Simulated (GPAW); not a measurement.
## Te on a Se site in Cu2Se: the Te K absorption edge

Aim: near-edge spectra at the defect, next to it and farther off in Te on a Se site in Cu2Se.

Program: GPAW 26.7.0. Level of theory: X-ray absorption from dipole matrix elements to empty bands, plane-wave PAW PBE. Results are calculated unless marked as measured.

The database entry behind the starting cell is an old determination (1945), so it need not match the best structure at ambient conditions.

## (1) Starting point

The cell holds 18 atoms: 1 Te, 5 Se and 12 Cu. Cell: a = 7.153 Å, b = 7.153 Å, c = 7.153 Å, α = 60.0°, β = 80.4°, γ = 99.6°. It derives from Cu2Se. Te on a Se site, neutral, in a 18-site supercell of Cu2Se.

Coordinates:

```cif
data_structure
_symmetry_space_group_name_H-M 'P 1'
_symmetry_Int_Tables_number 1
_cell_length_a 7.1525
_cell_length_b 7.1525
_cell_length_c 7.1525
_cell_angle_alpha 60.000
_cell_angle_beta 80.406
_cell_angle_gamma 99.594
_cell_volume 298.77
loop_
_atom_site_label
_atom_site_type_symbol
_atom_site_fract_x
_atom_site_fract_y
_atom_site_fract_z
_atom_site_occupancy
Te1 Te 0.00557 0.99943 0.00710 1
Se2 Se 0.50000 0.16667 0.16667 1
Se3 Se 0.00000 0.33333 0.33333 1
Se4 Se 0.50000 0.50000 0.50000 1
Se5 Se 0.00000 0.66667 0.66667 1
Se6 Se 0.50000 0.83333 0.83333 1
Cu7 Cu 0.74589 0.24942 0.74959 1
Cu8 Cu 0.24933 0.41596 0.91887 1
Cu9 Cu 0.74844 0.57736 0.08515 1
Cu10 Cu 0.25556 0.74861 0.24850 1
Cu11 Cu 0.75253 0.91801 0.41286 1
Cu12 Cu 0.24463 0.07946 0.58468 1
Cu13 Cu 0.12293 0.37816 0.62675 1
Cu14 Cu 0.62500 0.54167 0.79167 1
Cu15 Cu 0.12465 0.70318 0.96668 1
Cu16 Cu 0.62336 0.87446 0.12491 1
Cu17 Cu 0.12563 0.04023 0.29358 1
Cu18 Cu 0.62500 0.20833 0.45833 1
```

## (2) Relaxation

Bond lengths around the absorber set the edge shape, so the atoms are relaxed before any spectrum.

The input, relax.py:

```python
import numpy as np
from ase import Atoms
from ase.parallel import parprint, paropen
from gpaw import GPAW, PW, FermiDirac, Mixer, MixerDif, setup_paths
from ase.optimize import BFGS

atoms = Atoms('TeSe5Cu12',
    cell=[[2.92, 5.84, 2.92],
     [5.84, -2.92, -2.92],
     [2.92, 2.92, -5.84]],
    scaled_positions=[[0.0055693, 0.9994319, 0.007102],
     [0.5, 0.1666667, 0.1666667],
     [0, 0.3333333, 0.3333333],
     [0.5, 0.5, 0.5],
     [0, 0.6666667, 0.6666667],
     [0.5, 0.8333333, 0.8333333],
     [0.7458941, 0.2494173, 0.7495906],
     [0.2493328, 0.4159579, 0.9188692],
     [0.7484359, 0.5773568, 0.0851479],
     [0.2555588, 0.748613, 0.2485019],
     [0.752534, 0.9180064, 0.412858],
     [0.2446312, 0.0794578, 0.584676],
     [0.1229301, 0.3781612, 0.6267504],
     [0.625, 0.5416667, 0.7916667],
     [0.1246539, 0.7031771, 0.9666841],
     [0.6233634, 0.8744577, 0.1249134],
     [0.1256289, 0.0402287, 0.2935791],
     [0.625, 0.2083333, 0.4583333]],
    pbc=True)
atoms.calc = GPAW(legacy_gpaw=True, mode=PW(400, force_complex_dtype=True), xc='PBE', setups={},
    kpts={'size': (3, 3, 3), 'gamma': True}, occupations=FermiDirac(0.08),
    charge=0, mixer=Mixer(0.1, 5, 50), maxiter=150,
    convergence={'density': 0.0001, 'eigenstates': 1e-6}, txt='relax.txt')
steps = []
opt = BFGS(atoms, logfile='-')
opt.attach(lambda: steps.append([atoms.get_potential_energy(), float(np.linalg.norm(atoms.get_forces(), axis=1).max())]))
done = opt.run(fmax=0.06, steps=35)
out = dict(done=bool(done), steps=steps, frac=atoms.get_scaled_positions().tolist())
import json
with paropen('out.json', 'w') as f:
    json.dump(out, f)
```

Run with:

```console
OMP_NUM_THREADS=1 mpirun -n 4 gpaw python relax.py
```

Numbers of over 12 decimals in the logs are rounded to 6 here.

What it wrote:

```text
Input parameters:
  convergence: {density: 0.0001,
                eigenstates: 1e-06}
  kpts: {gamma: True,
         size: (3, 3, 3)}
  maxiter: 150
  mixer: {backend: pulay,
          beta: 0.1,
          method: separate,
          nmaxold: 5,
          weight: 50}
  mode: {ecut: 400.0,
         force_complex_dtype: True,
         name: pw}
  occupations: {fixmagmom: False,
                name: fermi-dirac,
[...]
16 Cu    0.03514    0.09283    0.07189
 17 Cu   -0.01968    0.00061   -0.05530
Step     Time          Energy          fmax
BFGS:    0 23:14:26      -62.312726        0.698179
BFGS:    1 23:15:01      -62.330893        0.547702
BFGS:    2 23:15:52      -62.384296        0.232754
BFGS:    3 23:16:27      -62.391070        0.255161
[...]
BFGS:   34 23:38:38      -62.687069        0.081546
BFGS:   35 23:39:23      -62.685106        0.166444
[key lines of the parts left out:]
Converged after 8 iterations.
Dipole moment: (5.267887, 14.915211, 4.667326) |e|*Ang
Free energy:    -62.685106
Fermi level: 7.20841
```

Elapsed: 26 min, on 4 MPI ranks of Arm Neoverse V1, shared host; peak memory 0.39 GiB.

In 35 steps the energy fell by 379 meV (energies extrapolated to zero smearing) and the largest force to 0.166 eV/Å, short of the goal but small enough for a spectrum. Atom 12 (Cu; the text counts from 1, the script from 0) is among those that moved most, by 1.00 Å.

## (3) The field without a hole

A plain self-consistent run shows whether there is a gap, which decides the set-up of the core-hole run.

The input, scf.py:

```python
import numpy as np
from ase import Atoms
from ase.parallel import parprint, paropen
from gpaw import GPAW, PW, FermiDirac, Mixer, MixerDif, setup_paths
from gpaw.test import gen
setup_paths.insert(0, '.')
gen('Te', name='nch1s', xcname='PBE', corehole=(1, 0, 0), write_xml=True)
from gpaw.mpi import world
world.barrier()

atoms = Atoms('TeSe5Cu12',
    cell=[[2.92, 5.84, 2.92],
     [5.84, -2.92, -2.92],
     [2.92, 2.92, -5.84]],
    scaled_positions=[[0.945377, 0.9968402, 0.0005335],
     [0.5062197, 0.180263, 0.1602236],
     [0.9875822, 0.3403848, 0.3332935],
     [0.5071252, 0.4954994, 0.5006564],
     [0.9982251, 0.6776956, 0.6509645],
     [0.4982939, 0.8227732, 0.8238686],
     [0.7678055, 0.2622627, 0.7292541],
     [0.2711157, 0.2993856, 0.9222633],
     [0.7656749, 0.595304, 0.0769642],
     [0.1865777, 0.8083329, 0.2042537],
     [0.7855733, 0.9315801, 0.4018046],
     [0.2749165, 0.0807729, 0.7154405],
     [0.1483896, 0.4294691, 0.5703948],
     [0.6327989, 0.5451396, 0.7826981],
     [0.1430374, 0.6484922, 0.9416254],
     [0.5507255, 0.8546089, 0.1388988],
     [0.1567125, 0.0716852, 0.3560755],
     [0.6204685, 0.2006317, 0.4566737]],
    pbc=True)
atoms.calc = calc = GPAW(legacy_gpaw=True, mode=PW(400, force_complex_dtype=True), xc='PBE', setups={0: 'nch1s'},
    kpts={'size': (3, 3, 3), 'gamma': True}, occupations=FermiDirac(0.05),
    charge=0, mixer=Mixer(0.1, 5, 50), maxiter=150,
    convergence={'density': 0.0001, 'eigenstates': 1e-6}, txt='scf.txt')
energy = atoms.get_potential_energy() + calc.get_reference_energy()
ef = calc.get_fermi_level()
out = dict(energy=energy, fermi=ef, forces=atoms.get_forces().tolist())
parprint(f'all-electron energy {energy:.4f} eV, Fermi level {ef:.4f} eV')
ev = np.array([[calc.get_eigenvalues(k, s) for k in range(len(calc.get_ibz_k_points()))] for s in range(calc.get_number_of_spins())])
out['homo'], out['lumo'], out['counts'] = ev[ev < ef].max(), ev[ev > ef].min(), sorted(set((ev < ef).sum((0, 2)).tolist()))
out['filled'] = (ev[:, 0] < ef).sum(1).tolist()
import json
with paropen('out.json', 'w') as f:
    json.dump(out, f)
```

Run with:

```console
OMP_NUM_THREADS=1 mpirun -n 4 gpaw python scf.py
```

What it wrote:

```text
Input parameters:
  convergence: {density: 0.0001,
                eigenstates: 1e-06}
  kpts: {gamma: True,
         size: (3, 3, 3)}
  maxiter: 150
  mixer: {backend: pulay,
          beta: 0.1,
          method: separate,
          nmaxold: 5,
          weight: 50}
  mode: {ecut: 400.0,
         force_complex_dtype: True,
         name: pw}
  occupations: {fixmagmom: False,
                name: fermi-dirac,
                width: 0.05}
  setups: {0: nch1s}
  xc: PBE

Initialize ...

[... PAW data sets ...]

Reference energy: -1055565.767664  # eV

Spin-paired calculation

[... convergence settings ...]
Symmetries present (total): 1
  [... symmetry matrices ...]

27 k-points: 3 x 3 x 3 Monkhorst-Pack grid
14 k-points in the irreducible part of the Brillouin zone
       k-points in crystal coordinates                weights
   0:     0.00000000    0.00000000    0.00000000          1/27
   1:     0.00000000    0.00000000    0.33333333          2/27
   2:     0.00000000    0.33333333   -0.33333333          2/27
   3:     0.00000000    0.33333333    0.00000000          2/27
   4:     0.00000000    0.33333333    0.33333333          2/27
   5:     0.33333333   -0.33333333   -0.33333333          2/27
   6:     0.33333333   -0.33333333    0.00000000          2/27
   7:     0.33333333   -0.33333333    0.33333333          2/27
   8:     0.33333333    0.00000000   -0.33333333          2/27
   9:     0.33333333    0.00000000    0.00000000          2/27
          ...
  13:     0.33333333    0.33333333    0.33333333          2/27

Wave functions: Plane wave expansion
  Cutoff energy: 400.000 eV
  Number of coefficients (min, max): 5385, 5432
  Pulay-stress correction: 0.000000 eV/Ang^3 (de/decut=0.000000)
  Using FFTW library
  Wavefunction extrapolation:
    Improved wavefunction reuse through dual PAW basis

Occupation numbers: Fermi-Dirac:
  width: 0.0500  # eV

Eigensolver
   Davidson(niter=2)

Densities:
  Coarse grid: 35*35*35 grid
  Fine grid: 70*70*70 grid
  Total Charge: 0.000000

Density mixing:
  Method: separate
  Backend: pulay
  Linear mixing parameter: 0.1
  old densities: 5
  Width of damping distribution: 1.1
  Damping of long wavelength oscillations: 50

[... Hamiltonian set-up ...]
Number of atoms: 18
Number of atomic orbitals: 132
Number of bands in calculation: 105
Number of valence electrons: 168
Bands to converge: occupied

... initialized

Initializing position-dependent things.

Density initialized from atomic densities
Creating initial wave functions:
  105 bands from LCAO basis set

                    Se
            Se     Cu
                Cu       Te
                     Cu     Se
        Cu
                   SeCu   Cu
             Cu        Cu
                 Cu
               Cu Cu
                          Se

                     Cu

Atomic positions and initial magnetic moments

Positions:
   0 Te     8.583605    2.611786   -0.153388    ( 0.0000,  0.0000,  0.0000)
   1 Se     2.998750    2.897808    0.016088    ( 0.0000,  0.0000,  0.0000)
   2 Se     5.844804    5.746773   -0.056618    ( 0.0000,  0.0000,  0.0000)
   3 Se     5.836439    2.976670   -2.889886    ( 0.0000,  0.0000,  0.0000)
   4 Se     8.773376    5.751580   -2.865687    ( 0.0000,  0.0000,  0.0000)
   5 Se     8.665710    2.913235   -5.758872    ( 0.0000,  0.0000,  0.0000)
   6 Cu     5.903028    5.847599   -2.782659    ( 0.0000,  0.0000,  0.0000)
[...]
15 Cu     7.004619    1.126363   -1.698509    ( 0.0000,  0.0000,  0.0000)
  16 Cu     1.915983    1.745621   -1.831201    ( 0.0000,  0.0000,  0.0000)
  17 Cu     4.316944    4.371179   -1.441051    ( 0.0000,  0.0000,  0.0000)

Unit cell:
           periodic     x           y           z      points  spacing
  1. axis:    yes    2.920000    5.840000    2.920000    35     0.1927
  2. axis:    yes    5.840000   -2.920000   -2.920000    35     0.1692
  3. axis:    yes    2.920000    2.920000   -5.840000    35     0.1692

  Lengths:   7.152510   7.152510   7.152510
  Angles:   60.000000  80.405932  99.594068

Effective grid spacing dv^(1/3) = 0.1910

iter:   1   -70.299183
iter:   2   -64.531439   -1.39  -1.32
iter:   3   -62.843630   -1.25  -1.50
iter:   4   -62.738340   -2.76  -1.68
iter:   5   -62.690079   -2.95  -1.86
iter:   6   -62.701649c  -2.70  -2.46
iter:   7   -62.666994c  -3.20  -2.64
iter:   8   -62.667801c  -4.01  -3.02
iter:   9   -62.666598c  -4.03  -3.03
iter:  10   -62.666096c  -5.21  -3.42
iter:  11   -62.665974c  -5.24  -3.61
iter:  12   -62.665998c  -5.83  -3.76
iter:  13   -62.665969c  -5.94  -3.91
iter:  14   -62.665966c  -7.56c -4.01c

Converged after 14 iterations.

Dipole moment: (5.266320, 14.913321, 4.666356) |e|*Ang

Energy contributions relative to reference atoms: (reference = -1055565.767664)

Kinetic:        -48.923819
Potential:      +29.762572
External:        +0.000000
XC:             -45.944665
Entropy (-ST):   -0.012923
Local:           +2.446407
SIC:             +0.000000
--------------------------
Free energy:    -62.672427
Extrapolated:   -62.665966

Showing only first 2 kpts
 Kpt  Band  Eigenvalues  Occupancy
  0    82      6.97373    1.95634
  0    83      7.00011    1.92710
  0    84      7.08320    1.66763
  0    85      8.09267    0.00000

  1    82      6.67125    1.99989
  1    83      6.92965    1.98168
  1    84      8.12485    0.00000
  1    85      8.79051    0.00000

Fermi level: 7.16384

No gap
No difference between direct/indirect transitions

Forces in eV/Ang:
  0 Te   -0.02455   -0.08395   -0.11610
  1 Se   -0.11434   -0.04277    0.02505
  2 Se    0.11801   -0.08517    0.03386
  3 Se   -0.05020    0.00329    0.00383
  4 Se   -0.07463    0.02491    0.12117
  5 Se    0.04545   -0.07965   -0.07878
  6 Cu   -0.00735    0.02562    0.01779
[...]
15 Cu   -0.01181   -0.03166   -0.02020
 16 Cu    0.03416    0.09144    0.06099
 17 Cu   -0.01870    0.00087   -0.05057
Scalar-relativistic atomic PBE calculation for Te (Tellurium, Z=52)
Core hole in 1s state (1s occupation: 2.0)
750 radial gridpoints.
|------------------------------------------------|
|------------------------------------------------|
[... the atom generator's iteration count ...]

Energy contributions:
-------------------------
Kinetic:    +7108.250787
XC:          -175.472212
Potential: -13723.711045
-------------------------
Total:      -6790.932470

state      eigenvalue         ekin         rmax
-----------------------------------------------
1s^2.0 : -1160.814298  1480.750456        0.018
2s^2.0 :  -178.080016   309.379001        0.101
2p^6.0 :  -160.017845   291.944121        0.081
3s^2.0 :   -35.440441    89.454795        0.293
3p^6.0 :   -29.546334    82.849566        0.286
3d^10.0:   -20.582915    75.521181        0.238
4s^2.0 :    -6.034797    24.833656        0.701
4p^6.0 :    -4.205216    21.277200        0.738
4d^10.0:    -1.530975    15.102676        0.811
5s^2.0 :    -0.554494     3.827682        1.795
5p^4.0 :    -0.218855     2.273928        2.171
-----------------------------------------------
(units: Bohr and Hartree)

Generating PAW setup
Kinetic energy of the core from tauc = 7310.467156876666
Cutoffs:
rc(s)=2.230
rc(p)=2.260
rc(d)=2.340
rc(vbar)=2.160
rc(comp)=2.160
rc(nct)=2.340

Kinetic energy of the core states: 7091.499712
Charge: 0.0
Core electrons: 46.0
Valence electrons: 6.0
Pseudo-core charge: 1.877763
Shape function alpha=2.143
Pseudo-electron charge 8.550409
state    eigenvalue         norm
--------------------------------
5s(2) :    -0.554494     1.250797
*s    :     0.445506
5p(4) :    -0.218855     1.042763
*p    :     0.781145
*d    :     0.000000
--------------------------------

Diagonalizing with gridspacing h=0.050

state   all-electron     PAW
-------------------------------
5s:      -0.554494    -0.557554
5p:      -0.218855    -0.220050
*d:                    0.032254
*f:                    0.070321
-------------------------------
all-electron energy -1055628.4336 eV, Fermi level 7.1638 eV
```

Run time: 91 s. Hardware: 4 MPI ranks; peak memory 0.36 GiB.

The mesh shows no gap, so the system is treated as a metal and the core electron is put at the Fermi level (neutral cell).

## (4) Reference energy of the cell

The photon energy needs a difference of total energies, so the cell and mesh of the coming hole run are first run without a hole.

scf.py, as its differences from that of step 3:

```diff
@@ -34,3 +34,3 @@
 atoms.calc = calc = GPAW(legacy_gpaw=True, mode=PW(400, force_complex_dtype=True), xc='PBE', setups={0: 'nch1s'},
-    kpts={'size': (3, 3, 3), 'gamma': True}, occupations=FermiDirac(0.05),
+    kpts={'size': (2, 3, 3), 'gamma': True}, occupations=FermiDirac(0.1),
     charge=0, mixer=Mixer(0.1, 5, 50), maxiter=150,
```

What it wrote:

```text
Input parameters:
  convergence: {density: 0.0001,
                eigenstates: 1e-06}
  kpts: {gamma: True,
         size: (2, 3, 3)}
  maxiter: 150
  mixer: {backend: pulay,
          beta: 0.1,
          method: separate,
          nmaxold: 5,
          weight: 50}
  mode: {ecut: 400.0,
         force_complex_dtype: True,
         name: pw}
  occupations: {fixmagmom: False,
                name: fermi-dirac,
[...]
5s(2) :    -0.554494     1.250797
*s    :     0.445506
5p(4) :    -0.218855     1.042763
*p    :     0.781145
*d    :     0.000000
--------------------------------

Diagonalizing with gridspacing h=0.050

state   all-electron     PAW
-------------------------------
5s:      -0.554494    -0.557554
5p:      -0.218855    -0.220050
*d:                    0.032254
*f:                    0.070321
-------------------------------
all-electron energy -1055628.4379 eV, Fermi level 7.1947 eV
[key lines of the parts left out:]
Converged after 14 iterations.
Dipole moment: (5.274776, 14.922953, 4.669376) |e|*Ang
Free energy:    -62.722518
Fermi level: 7.19473
```

The job ended after 63 s (4 MPI ranks; peak memory 0.28 GiB).

Reference energy: -1055628.438 eV with the cores included.

(Continued in part 2 of 3.)

[Banner, clock and machine lines of the logs are left out without a mark of their own.]

[Logs are printed without paths, hosts, clocks, repeated set-up lines and the standing remarks that a program may print on its own settings, such as how far it seeks lower states.]

[Hosts, paths, dates, database ids (printed as entryN), source tags and the programs' standing remarks are cut or masked in the printed files.]

[Lists of maxima count a maximum above −3 eV only where it reaches 4 % of the highest in the window and stands out from its surroundings by 2 % of it (1.5 % where it reaches 55 %); shoulders and weaker maxima are passed over, and of the rest the first, up to two pre-edge ones and the few strongest are named.]
